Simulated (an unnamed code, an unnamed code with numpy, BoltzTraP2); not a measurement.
# NaErS2: deformation potentials from strained cells, part 2 of 2

Wanted: volume and shear deformation potentials of NaErS2, with elastic constants from the same runs. The cell was relaxed beforehand at this level; its volume lies 6.1 % under that of the starting entry.

unnamed code; DFT LDA+U, scalar-relativistic, plane waves, PAW.

So far. Step 5 (Strained cell: uniform, -0.5 %): The pressure is 0.90 GPa.

In doubt: a part-filled 4f shell, where there is one, can sit in one of many states (steps 8, 9), so energies may not be the lowest and differences between runs may mislead.

## Step 8: Strained cell: along z, +0.5 % (continued)

From the run's Fermi level; bands 1 to 43 are filled; both spin channels merged, filled and empty levels each in order. Levels at the listed points:

```
     k1       k2       k3  band 41 (eV)  band 42 (eV)  band 43 (eV)  band 44 (eV)  band 45 (eV)  band 46 (eV)
    0.5        0        0        -1.996        -1.462        -1.392        0.6369        0.7691        0.7973
      0      0.5        0        -1.996        -1.462        -1.392        0.6369        0.7691        0.7973
      0        0      0.5        -1.996        -1.462        -1.392        0.6369        0.7691        0.7973
-0.4989  -0.3551   0.3662        -1.633        -1.372        -1.278        0.7158        0.7707        0.7875
-0.4989   0.3662  -0.3551        -1.633        -1.372        -1.278        0.7158        0.7707        0.7875
-0.3551  -0.4989   0.3662        -1.633        -1.372        -1.278        0.7158        0.7707        0.7875
 0.3662  -0.4989  -0.3551        -1.633        -1.372        -1.278        0.7158        0.7707        0.7875
-0.3551   0.3662  -0.4989        -1.633        -1.372        -1.278        0.7158        0.7707        0.7875
 0.3662  -0.3551  -0.4989        -1.633        -1.372        -1.278        0.7158        0.7707        0.7875
      0        0        0       -0.6579       -0.6369       -0.6369        0.7895        0.7895        0.8839
```

## Step 9: Strained cell: along z, -0.5 %

The cell differs from the one that the last finished run ended in (a 6.834 → 6.773 Å, b 6.834 → 6.773 Å, c 6.834 → 6.773 Å, α 32.8 → 33.1°, β 32.8 → 33.1°, γ 32.8 → 33.1°).

input.yaml

```yaml
crystal:
  lattice:
    - [1.9309009737, 1.1148061969, 6.3958807007]
    - [-1.9309009737, 1.1148061969, 6.3958807007]
    - [0.0, -2.2296123939, 6.3958807007]
  atoms:
    - { symbol: Na, position: [0.5, 0.5, 0.5] }
    - { symbol: Er, position: [1.0, 0.0, 0.0], spin: 3.27 }
    - { symbol: S, position: [0.257210801, 0.257210801, 0.257210801] }
    - { symbol: S, position: [0.742789199, 0.742789199, 0.742789199] }
kpoints:
  mp_grid: { grid: [6, 6, 6] }
hamiltonian:
  xc: lda
  hubbard: { sites: [{ species: Er, l: f, u_eff: 6.0 }] }
scf:
  occupations: { method: gaussian, width: 0.01 }
  n_extra_bands: 7
output:
  forces: true
  stress: true
  eigenvalues: true
  populations: true
  eigenstates:
    kpoints:
      - [0.5, 0.0, 0.0]
      - [0.0, 0.5, 0.0]
      - [0.0, 0.0, 0.5]
      - [-0.498916863, -0.355117499, 0.366190849]
      - [-0.498916863, 0.366190849, -0.355117499]
      - [-0.355117499, -0.498916863, 0.366190849]
      - [0.366190849, -0.498916863, -0.355117499]
      - [-0.355117499, 0.366190849, -0.498916863]
      - [0.366190849, -0.355117499, -0.498916863]
      - [0.0, 0.0, 0.0]
  write_potential: true
  volumetric_format: npy
magnetization:
  spin_polarized: true
relax:
  adjacent_minimum: "off"
  f_tol: 0.002
  max_steps: 30
```

On the command line:

```
$ dft run input.yaml --threads 2 --pin off --max-ram 5120MiB --backend cpu --events-out ev --progress --plain --runs-dir out
```

It took 25 s on 2 threads of Intel Xeon Platinum 8488C (Sapphire Rapids), shared host; peak memory 0.58 GiB.

From the run's Fermi level; bands 1 to 43 are filled; both spin channels merged, filled and empty levels each in order. Levels at the listed points:

```
     k1       k2       k3  band 41 (eV)  band 42 (eV)  band 43 (eV)  band 44 (eV)  band 45 (eV)  band 46 (eV)
    0.5        0        0        -1.998        -1.474        -1.403        0.6451          0.78        0.8086
      0      0.5        0        -1.998        -1.474        -1.403        0.6451          0.78        0.8086
      0        0      0.5        -1.998        -1.474        -1.403        0.6451          0.78        0.8086
-0.4989  -0.3551   0.3662         -1.65        -1.373        -1.274        0.7264        0.7818        0.7993
-0.4989   0.3662  -0.3551         -1.65        -1.373        -1.274        0.7264        0.7818        0.7993
-0.3551  -0.4989   0.3662         -1.65        -1.373        -1.274        0.7264        0.7818        0.7993
 0.3662  -0.4989  -0.3551         -1.65        -1.373        -1.274        0.7264        0.7818        0.7993
-0.3551   0.3662  -0.4989         -1.65        -1.373        -1.274        0.7264        0.7818        0.7993
 0.3662  -0.3551  -0.4989         -1.65        -1.373        -1.274        0.7264        0.7818        0.7993
      0        0        0       -0.6663        -0.645        -0.645         0.801         0.801        0.9008
```

## Step 10: Deformation potentials

Levels of different cells share no zero. Differences between bands need none; single edges are taken against a deep semicore band.

This step: DFT LDA+U, scalar-relativistic, plane waves, PAW (unnamed code with numpy post-processing).

This step gave:

```yaml
modulus_for_uniform_scaling_voigt: 56 GPa
conduction_volume_potential: 0.295 eV, from the deepest semicore band
valence_volume_potential: 1.259 eV, from the deepest semicore band
longitudinal_constants: 123.2, 123.2, 76.6 GPa, along x, y and z of the run's Cartesian frame, ions relaxed
bulk_modulus: 53.4 GPa
volume_deformation_potential_of_the_gap: -0.964 eV, dE_gap/dlnV
```

Central differences at +-0.005; hydro per unit volume strain; mean over a degenerate set; potential at the nuclei: smooth potential under a Gaussian of 0.2 Å, mean over atoms; neither reference gives absolute potentials; axial rows are left out, since a level close to the edge can cross it under strain. Deformation, by row:

```
strain        band            point  kx (Å⁻¹)  ky (Å⁻¹)  kz (Å⁻¹)  dE/d(strain), from the electrostatic potential at the nuclei (eV)  the same from the deepest semicore band (eV)  lowest branch less the mean (eV)  highest branch less the mean (eV)
 hydro  conduction                L    -0.814     -0.47    -0.163                                                                  -                                         0.295                                 -                                  -
 hydro  conduction  (0.5,0.36,0.63)    -0.234     0.389    -0.485                                                                  -                                         0.406                                 -                                  -
 hydro     valence                Γ         0         0         0                                                                  -                                         1.259                                 -                                  -
```

One per cent more volume, by uniform scaling, moves the gap of 1.27 eV by -10 meV.

## Step 11: Summary of results

```json
{
 "modulus for uniform scaling (Voigt)": "56 GPa",
 "conduction volume potential": "0.295 eV, from the deepest semicore band",
 "valence volume potential": "1.259 eV, from the deepest semicore band",
 "longitudinal constants": "123.2, 123.2, 76.6 GPa, along x, y and z of the run's Cartesian frame, ions relaxed",
 "bulk modulus": "53.4 GPa",
 "volume deformation potential of the gap": "-0.964 eV, dE_gap/dlnV"
}
```

What this shows: The gap changes by -0.96 eV per unit of uniform volume strain; no pressure coefficient is given, since the simple scheme used here fails for monoclinic and triclinic cells, for very soft cells and where levels near the edge can cross. Uniform shrinking of the cell opens the gap. Differences between bands need no reference. Shifts of a single edge depend on the reference, and the one used here is not absolute. Spin–orbit coupling is left out, which can shift and split bands of the heavier elements. The cell carries a net moment that comes from the starting order; the ground state may order otherwise, with other bands. With a net moment the two band edges can belong to opposite spins, so this gap need not be an optical one.

[Launcher and loader lines and one remark on files are left out of these logs.]

[Logs are printed without paths, hosts, clocks, repeated set-up lines and the standing remarks that a program may print on its own settings, such as how far it seeks lower states.]

[Hosts, paths, dates, database ids (printed as entryN), source tags and the programs' standing remarks are cut or masked in the printed files.]
